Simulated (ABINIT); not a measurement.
# CuCl (Nantokite): a self-consistent loop beyond G0W0, cycle by cycle

How far does self-consistency move the gap of CuCl (Nantokite)?

Method: PBE and many-body steps on it, plane waves, in ABINIT 10.8.3.

The database entry behind the starting cell differs from later determinations by our own check (0.1 to 0.3 % short, probably kX units), so it need not match the best structure at ambient conditions.

In doubt: a PseudoDojo file used here is known to give poor structures and forces, which bears on pressures, cells, forces and phonons.

## 1. The starting structure

The structure is cubic, space group F-43m (No. 216). The conventional cell has a = 5.406 Å, b = 5.406 Å, c = 5.406 Å, α = 90.00°, β = 90.00°, γ = 90.00°. Cu has 4 Cl at 2.34 Å nearest. Nearest to Cl lie 4 Cu at 2.34 Å. Farther neighbours and most contacts between anions are not listed.

The cell and positions come from the Crystallography Open Database and are kept as given unless a step says otherwise.

## 2. Empty states on the mesh, 4×4×4 mesh, 124 bands

This step: ABINIT 10.8.3; DFT, PBE, plane waves, norm-conserving pseudopotentials.

The sums over transitions need many empty states on a uniform mesh; this step solves for them.

Input file run.abi:

```
acell 3*1.0 Angstrom
rprim 
  -0.000000000000 2.702850000000 2.702850000000
  2.702850000000 -0.000000000000 2.702850000000
  2.702850000000 2.702850000000 -0.000000000000
ntypat 2
znucl 29 17
natom 2
typat 1 2
xred 
  0.000000000000 0.000000000000 0.000000000000
  0.250000000000 0.250000000000 0.250000000000
pp_dirpath "pseudos"
pseudos "Cu.upf, Cl.upf"
ecut 42
ngkpt 4 4 4
nshiftk 1
shiftk 0 0 0
kptopt 1
chksymbreak 0
irdden 1
istwfk *1
nband 124
prtvol 0
optdriver 6
gwr_task "HDIAGO"
paral_kgb 0
occopt 1
indata_prefix "in"
outdata_prefix "out"
tmpdata_prefix "tmp"
```

Started as:

```
$ OMP_NUM_THREADS=1 mpirun -n 8 abinit run.abi > log
```

What it wrote:

```text
.Version 10.8.3 of ABINIT. v10.8.2 released Aug 2026.

 Symmetries : space group F-4 3 m (#216); Bravais cF (face-center cubic)
[... echo of the input left out ...]
== DATASET  1 ==================================================================
-   mpi_nproc: 8, omp_nthreads: 1 (-1 if OMP is not activated)

--- !DatasetInfo
iteration_state: {dtset: 1, }
dimensions: {natom: 2, nkpt: 8, mband: 124, nsppol: 1, nspinor: 1, nspden: 1, mpw: 3490, }
cutoff_energies: {ecut:  42.0, pawecutdg:  -1.0, }
[...]
Direct band gap semiconductor
 Fundamental gap:     0.533 (eV)
   VBM:     4.477 (eV) at k: [ 0.0000E+00,  0.0000E+00,  0.0000E+00]
   CBM:     5.010 (eV) at k: [ 0.0000E+00,  0.0000E+00,  0.0000E+00]
 Direct gap:         0.533 (eV) at k: [ 0.0000E+00,  0.0000E+00,  0.0000E+00]

== END DATASET(S) ==============================================================
================================================================================

 -outvars: echo values of variables after computation  --------
           etotal      0.0000000000E+00
            nband         124
             nkpt           8
          spgroup         216
 [... the other variables as echoed above ...]

 Calculation completed.
```

Wall time 31 s (8 MPI ranks of Arm Neoverse V2, shared host); peak memory 5.6 GiB.

This step gave:

```yaml
gap: 0.5332 eV
k_of_the_valence_top: 0, 0, 0
k_of_the_conduction_bottom: 0, 0, 0
least_direct_gap: 0.5332 eV
k_points_computed: 8
lowest_point_of_the_top_converged_band_above_the_valence_top: 96.9721 eV
```

On this mesh the gap is 0.533 eV.

The density comes from a self-consistent run that is not shown.

## 3. Screening, 4×4×4 mesh, 116 bands, screening to 163.3 eV

The RPA dielectric matrix is built and inverted for each q.

This step: RPA screening on PBE, plane waves, norm-conserving pseudopotentials.

run.abi: that of step 2 with these lines changed.

```diff
@@ -20,10 +20,11 @@
 chksymbreak 0
-irdden 1
 istwfk *1
-nband 124
-prtvol 0
-optdriver 6
-gwr_task "HDIAGO"
-paral_kgb 0
 occopt 1
+irdwfk 1
+optdriver 3
+nband 116
+ecuteps 6
+inclvkb 2
+awtr 1
+symchi 1
 indata_prefix "in"
```

What it wrote:

```text
.Version 10.8.3 of ABINIT. v10.8.2 released Aug 2026.

 Symmetries : space group F-4 3 m (#216); Bravais cF (face-center cubic)
[... echo of the input left out ...]
== DATASET  1 ==================================================================
-   mpi_nproc: 8, omp_nthreads: 1 (-1 if OMP is not activated)

--- !DatasetInfo
iteration_state: {dtset: 1, }
dimensions: {natom: 2, nkpt: 8, mband: 116, nsppol: 1, nspinor: 1, nspden: 1, mpw: 3490, }
cutoff_energies: {ecut:  42.0, pawecutdg:  -1.0, }
electrons: {nelect:   2.60000000E+01, charge:   0.00000000E+00, occopt:   1.00000000E+00, tsmear:   1.00000000E-02, }

 SCREENING: Calculation of the susceptibility and dielectric matrices

 Based on a program developped by R.W. Godby, V. Olevano, G. Onida, and L. Reining.
 Incorporated in ABINIT by V. Olevano, G.-M. Rignanese, and M. Torrent.
.Using double precision arithmetic ; gwpc =  8

[... cell and pseudopotentials left out ...]
--------------------------------------------------------------------------------

 ==== K-mesh for the wavefunctions ====
 Number of points in the irreducible wedge :     8
[... list of points left out ...]
 Together with 24 symmetry operations and time-reversal symmetry
 yields    64 points in the full Brillouin Zone.

 ==== Q-mesh for the screening function ====
 Number of points in the irreducible wedge :     8
[... list of points left out ...]
 Together with 24 symmetry operations and time-reversal symmetry
 yields    64 points in the full Brillouin Zone.

 setmesh: FFT mesh size selected  =    30x   30x   30
          total number of points  =        27000

 vcoul_init : cutoff-mode = AUXILIARY_FUNCTION
 q-points for optical limit:   1
     1)      0.000010    0.000020    0.000030

- screening: taking advantage of time-reversal symmetry
- Maximum band index for partially occupied states nbvw = 13
- Remaining bands to be divided among processors   nbcw = 103
- Number of bands treated by each node ~12

 Number of electrons calculated from density =   26.0000; Expected =   26.0000
 average of density, n =  0.097562
 r_s =    1.3475
 omega_plasma =   30.1298 [eV]

 calculating chi0 at frequencies [eV] :
  1    0.000000E+00    0.000000E+00
  2    0.000000E+00    3.012979E+01

--------------------------------------------------------------------------------
  q-point number  1        q = ( 0.000000, 0.000000, 0.000000) [r.l.u.]
--------------------------------------------------------------------------------
[... chi0 elements left out ...]
 For q-point:  0.000010 0.000020 0.000030
  dielectric constant =  15.0260
  dielectric constant without local fields =  15.4132

  Average fulfillment of the sum rule on Im[epsilon] for q-point    1 :     51.78  [%]
[... wings left out ...]
  q-point number  2        q = ( 0.250000, 0.000000, 0.000000) [r.l.u.]
--------------------------------------------------------------------------------
[... chi0 elements left out ...]
  Average fulfillment of the sum rule on Im[epsilon] for q-point    2 :     60.06  [%]

 [... 6 further q-points ...]
```

Wall time 14 s (8 MPI ranks); peak memory 1.4 GiB; 1.9 min of CPU time.

This step gave:

- ε∞ with local fields, on this mesh, along the program's q direction: 15.03
- the same without local fields: 15.41
- plasma frequency: 30.13 eV
- plane waves in the screening matrix: 169

Local fields lower ε∞ by 3 %. On a Γ-centred mesh this coarse the value itself is usually too large, while a short band sum pulls it down.

## 4. G0W0

The self-energy is evaluated for the states that the input lists, and the levels follow from it, in one-shot runs by the linearised quasiparticle equation.

This step: G0W0 on PBE, plane waves, norm-conserving pseudopotentials.

run.abi: that of step 3 with these lines changed.

```diff
@@ -23,8 +23,15 @@
 irdwfk 1
-optdriver 3
+optdriver 4
 nband 116
+gwcalctyp 0
+ecutsigx 42
+symsigma 1
+nkptgw 1
+kptgw 
+  0.0000000000 0.0000000000 0.0000000000
+bdgw 
+  11 17
 ecuteps 6
-inclvkb 2
-awtr 1
-symchi 1
+irdscr 1
+ppmodel 1
 indata_prefix "in"
```

What it wrote:

```text
.Version 10.8.3 of ABINIT. v10.8.2 released Aug 2026.

 Symmetries : space group F-4 3 m (#216); Bravais cF (face-center cubic)
[... echo of the input left out ...]
== DATASET  1 ==================================================================
-   mpi_nproc: 8, omp_nthreads: 1 (-1 if OMP is not activated)

--- !DatasetInfo
iteration_state: {dtset: 1, }
dimensions: {natom: 2, nkpt: 8, mband: 116, nsppol: 1, nspinor: 1, nspden: 1, mpw: 3490, }
cutoff_energies: {ecut:  42.0, pawecutdg:  -1.0, }
electrons: {nelect:   2.60000000E+01, charge:   0.00000000E+00, occopt:   1.00000000E+00, tsmear:   1.00000000E-02, }

 SIGMA: Calculation of the GW corrections

 Based on a program developped by R.W. Godby, V. Olevano, G. Onida, and L. Reining.
 Incorporated in ABINIT by V. Olevano, G.-M. Rignanese, and M. Torrent.
.Using double precision arithmetic ; gwpc =  8

[... cell and pseudopotentials left out ...]
--------------------------------------------------------------------------------

 ==== K-mesh for the wavefunctions ====
 Number of points in the irreducible wedge :     8
[... list of points left out ...]
 Together with 24 symmetry operations and time-reversal symmetry
 yields    64 points in the full Brillouin Zone.

 ==== Q-mesh for screening function ====
 Number of points in the irreducible wedge :     8
[... list of points left out ...]
 Together with 24 symmetry operations and time-reversal symmetry
 yields    64 points in the full Brillouin Zone.

 vcoul_init : cutoff-mode = AUXILIARY_FUNCTION
 q-points for optical limit:   1
     1)      0.000010    0.000020    0.000030
 setmesh: FFT mesh size selected  =    45x   45x   45
          total number of points  =        91125

 Number of electrons calculated from density =   26.0000; Expected =   26.0000
 average of density, n =  0.097562
 r_s =    1.3475
 omega_plasma =   30.1298 [eV]

 === KS Band Gaps ===
  >>>> For spin  1
   Minimum direct gap =   0.5332 [eV], located at k-point      :   0.0000  0.0000  0.0000
   Fundamental gap    =   0.5332 [eV], Top of valence bands at :   0.0000  0.0000  0.0000
                                       Bottom of conduction at :   0.0000  0.0000  0.0000
 SIGMA fundamental parameters:
 PLASMON POLE MODEL  1
 number of plane-waves for SigmaX                 3479
 number of plane-waves for SigmaC and W            169
 number of plane-waves for wavefunctions          3479
 number of bands                                   116
 number of independent spin polarizations            1
 number of spinorial components                      1
 number of k-points in IBZ                           8
 number of q-points in IBZ                           8
 number of symmetry operations                      24
 number of k-points in BZ                           64
 number of q-points in BZ                           64
 number of frequencies for dSigma/dE                 9
 frequency step for dSigma/dE [eV]                0.25
 number of omega for Sigma on real axis              0
 max omega for Sigma on real axis  [eV]           0.00
 zcut for avoiding poles [eV]                     0.10

 EPSILON^-1 parameters (SCR file):
 dimension of the eps^-1 matrix on file            169
 dimension of the eps^-1 matrix used               169
 number of plane-waves for wavefunctions          3479
 number of bands                                   116
 number of q-points in IBZ                           8
 number of frequencies                               2
 number of real frequencies                          1
 number of imag frequencies                          1

 matrix elements of self-energy operator (all in [eV])

 Perturbative Calculation

--- !SelfEnergy_ee
iteration_state: {dtset: 1, }
kpoint     : [   0.000,    0.000,    0.000, ]
spin       : 1
KS_gap     :    0.533
QP_gap     :    1.092
Delta_QP_KS:    0.559
data: !SigmaeeData |
     Band     E0 <VxcDFT>   SigX SigC(E0)      Z dSigC/dE  Sig(E)    E-E0       E
       11   4.477 -28.892 -35.810   6.326   0.744  -0.345 -29.332  -0.440   4.037
       12   4.477 -28.892 -35.810   6.326   0.744  -0.345 -29.332  -0.440   4.037
       13   4.477 -28.892 -35.810   6.326   0.744  -0.345 -29.332  -0.440   4.037
       14   5.010 -10.297  -5.901  -4.250   0.815  -0.227 -10.178   0.119   5.129
       15  11.118 -11.248  -5.973  -4.647   0.811  -0.233 -10.739   0.509  11.627
       16  11.118 -11.248  -5.973  -4.647   0.811  -0.233 -10.739   0.509  11.627
       17  11.118 -11.248  -5.973  -4.647   0.811  -0.233 -10.739   0.509  11.627

== END DATASET(S) ==============================================================
================================================================================

 -outvars: echo values of variables after computation  --------
           etotal      0.0000000000E+00
            nband         116
             nkpt           8
          spgroup         216
 [... the other variables as echoed above ...]

 Calculation completed.
```

Elapsed: 3.3 s, on 8 MPI ranks; peak memory 1.1 GiB.

This step gave:

```yaml
g0w0_gap_on_the_points_computed: 1.092 eV
starting_gap_on_the_mesh: 0.5332 eV
k_of_the_valence_top: 0, 0, 0
k_of_the_conduction_bottom: 0, 0, 0
z_at_the_valence_top: 0.744
z_at_the_conduction_bottom: 0.815
least_direct_g0w0_gap_on_the_computed_points: 1.092 eV
```

The gap on the mesh goes from 0.53 eV to 1.09 eV, a correction of +0.56 eV.

## 5. evGW0, cycle 1

This step: evGW0 on PBE, plane waves, norm-conserving pseudopotentials.

run.abi: that of step 4 with these lines changed.

```diff
@@ -25,10 +25,24 @@
 nband 116
-gwcalctyp 0
+gwcalctyp 10
 ecutsigx 42
 symsigma 1
-nkptgw 1
+nkptgw 8
 kptgw 
   0.0000000000 0.0000000000 0.0000000000
+  0.2500000000 0.0000000000 0.0000000000
+  0.5000000000 0.0000000000 0.0000000000
+  0.2500000000 0.2500000000 0.0000000000
+  0.5000000000 0.2500000000 0.0000000000
+  -0.2500000000 0.2500000000 0.0000000000
+  0.5000000000 0.5000000000 0.0000000000
+  -0.2500000000 0.5000000000 0.2500000000
 bdgw 
-  11 17
+  6 23
+  6 23
+  6 23
+  6 23
+  6 23
+  6 23
+  6 23
+  6 23
 ecuteps 6
```

What it wrote:

```text
.Version 10.8.3 of ABINIT. v10.8.2 released Aug 2026.

 Symmetries : space group F-4 3 m (#216); Bravais cF (face-center cubic)
[... echo of the input left out ...]
== DATASET  1 ==================================================================
-   mpi_nproc: 8, omp_nthreads: 1 (-1 if OMP is not activated)

--- !DatasetInfo
iteration_state: {dtset: 1, }
dimensions: {natom: 2, nkpt: 8, mband: 116, nsppol: 1, nspinor: 1, nspden: 1, mpw: 3490, }
cutoff_energies: {ecut:  42.0, pawecutdg:  -1.0, }
electrons: {nelect:   2.60000000E+01, charge:   0.00000000E+00, occopt:   1.00000000E+00, tsmear:   1.00000000E-02, }

 SIGMA: Calculation of the GW corrections

 Based on a program developped by R.W. Godby, V. Olevano, G. Onida, and L. Reining.
 Incorporated in ABINIT by V. Olevano, G.-M. Rignanese, and M. Torrent.
.Using double precision arithmetic ; gwpc =  8

[... cell and pseudopotentials left out ...]
--------------------------------------------------------------------------------

 ==== K-mesh for the wavefunctions ====
 Number of points in the irreducible wedge :     8
[... list of points left out ...]
 Together with 24 symmetry operations and time-reversal symmetry
 yields    64 points in the full Brillouin Zone.

 ==== Q-mesh for screening function ====
 Number of points in the irreducible wedge :     8
[... list of points left out ...]
 Together with 24 symmetry operations and time-reversal symmetry
 yields    64 points in the full Brillouin Zone.

 vcoul_init : cutoff-mode = AUXILIARY_FUNCTION
 q-points for optical limit:   1
     1)      0.000010    0.000020    0.000030
 setmesh: FFT mesh size selected  =    45x   45x   45
          total number of points  =        91125

 Number of electrons calculated from density =   26.0000; Expected =   26.0000
[...]
spin       : 1
KS_gap     :    4.524
QP_gap     :    5.262
Delta_QP_KS:    0.737
data: !SigmaeeData |
     Band     E_DFT   <VxcDFT>   E(N-1)  <Hhartree>   SigX  SigC[E(N-1)]    Z     dSigC/dE  Sig[E(N)]  DeltaE  E(N)_pert E(N)_diago
[...]
--- !SelfEnergy_ee
iteration_state: {dtset: 1, }
kpoint     : [  -0.250,    0.500,    0.250, ]
spin       : 1
KS_gap     :    5.822
QP_gap     :    6.586
Delta_QP_KS:    0.764
data: !SigmaeeData |
     Band     E_DFT   <VxcDFT>   E(N-1)  <Hhartree>   SigX  SigC[E(N-1)]    Z     dSigC/dE  Sig[E(N)]  DeltaE  E(N)_pert E(N)_diago
[...]
22    20.933   -11.935    20.933    32.868    -4.680    -6.410     0.750    -0.334   -11.302     0.633    21.567    21.778
       23    23.790   -10.227    23.790    34.016    -3.631    -6.637     0.756    -0.323   -10.258    -0.031    23.759    23.748

 New Fermi energy :        1.661231E-01 Ha ,    4.520440E+00 eV

 === QP Band Gaps ===
  >>>> For spin  1
   Minimum direct gap =   1.2711 [eV], located at k-point      :   0.0000  0.0000  0.0000
   Fundamental gap    =   1.2711 [eV], Top of valence bands at :   0.0000  0.0000  0.0000
                                       Bottom of conduction at :   0.0000  0.0000  0.0000

 writing QP data on file : out_QPS

 Convergence of QP corrections
 >>>>> For spin  1 <<<<<
.  kptgw no:  1; Maximum DeltaE = (   0.000   0.000) for band index:  3
.  kptgw no:  2; Maximum DeltaE = (   0.952  -0.001) for band index:  1
.  kptgw no:  3; Maximum DeltaE = (   0.744   0.003) for band index:  1
[...]
.  kptgw no:  7; Maximum DeltaE = (   0.606   0.001) for band index:  1
.  kptgw no:  8; Maximum DeltaE = (   0.902  -0.001) for band index:  2

== END DATASET(S) ==============================================================
================================================================================

 -outvars: echo values of variables after computation  --------
           etotal      0.0000000000E+00
            nband         116
             nkpt           8
          spgroup         216
 [... the other variables as echoed above ...]

 Calculation completed.
```

It took 63 s on 8 MPI ranks; peak memory 2.9 GiB; 8.4 min of CPU time.

This step gave:

```yaml
quasiparticle_gap_on_the_mesh: 1.271 eV
gap_of_the_density_functional_on_the_mesh: 0.5332 eV
k_of_the_valence_top: 0, 0, 0
k_of_the_conduction_bottom: 0, 0, 0
z_at_the_valence_top: 0.744
z_at_the_conduction_bottom: 0.815
least_direct_quasiparticle_gap_on_the_computed_points: 1.271 eV
```

Against G0W0 in ABINIT (4×4×4 mesh, 116 bands, screening to 163.3 eV, Godby-Needs plasmon pole), the gap moves by +0.179 eV. This first cycle still uses the starting levels; it takes the full correction, at all points of the mesh, and its linearised value is 1.092 eV.

## 6. evGW0, cycle 2

The corrected levels of the last cycle go back in.

run.abi: that of step 5 with these lines changed.

```diff
@@ -50,2 +50,3 @@
 ppmodel 1
+irdqps 1
 indata_prefix "in"
```

What it wrote:

```text
.Version 10.8.3 of ABINIT. v10.8.2 released Aug 2026.

 Symmetries : space group F-4 3 m (#216); Bravais cF (face-center cubic)
[... echo of the input left out ...]
== DATASET  1 ==================================================================
-   mpi_nproc: 8, omp_nthreads: 1 (-1 if OMP is not activated)

--- !DatasetInfo
iteration_state: {dtset: 1, }
dimensions: {natom: 2, nkpt: 8, mband: 116, nsppol: 1, nspinor: 1, nspden: 1, mpw: 3490, }
cutoff_energies: {ecut:  42.0, pawecutdg:  -1.0, }
[...]
.  kptgw no:  3; Maximum DeltaE = (  -0.004  -0.000) for band index: 15
[...]
.  kptgw no:  7; Maximum DeltaE = (  -0.073  -0.000) for band index: 15
.  kptgw no:  8; Maximum DeltaE = (  -0.086  -0.000) for band index: 15

== END DATASET(S) ==============================================================
================================================================================

 -outvars: echo values of variables after computation  --------
           etotal      0.0000000000E+00
            nband         116
             nkpt           8
          spgroup         216
 [... the other variables as echoed above ...]

 Calculation completed.
```

Elapsed: 64 s, on 8 MPI ranks; peak memory 2.9 GiB; 8.5 min of CPU time.

Numbers from this step:

```yaml
quasiparticle_gap_on_the_mesh: 1.266 eV
gap_of_the_density_functional_on_the_mesh: 0.5332 eV
k_of_the_valence_top: 0, 0, 0
k_of_the_conduction_bottom: 0, 0, 0
least_direct_quasiparticle_gap_on_the_computed_points: 1.266 eV
```

Against the cycle before, the gap moves by −0.005 eV.

(Continued in part 2 of 3.)

[Paths, hosts, dates, memory and timing lines, banners, echoed tables and standing remarks are left out of the program output.]

[Logs are printed without paths, hosts, clocks, repeated set-up lines and the standing remarks that a program may print on its own settings, such as how far it seeks lower states.]

[Runs of the session that timed out or met a known fault of the program may be left out.]

[Hosts, paths, dates, database ids (printed as entryN), source tags and the programs' standing remarks are cut or masked in the printed files.]

[G0W0 gaps are taken among the corrected bands and points alone; a level outside them can change the order at an edge.]

[Where the unnamed code stands beside ABINIT at settings called matched, ABINIT's density can come from a denser mesh and the files from another edition; pairs whose starting gaps differed by over 0.03 eV were left out, so agreement reads better than it is.]
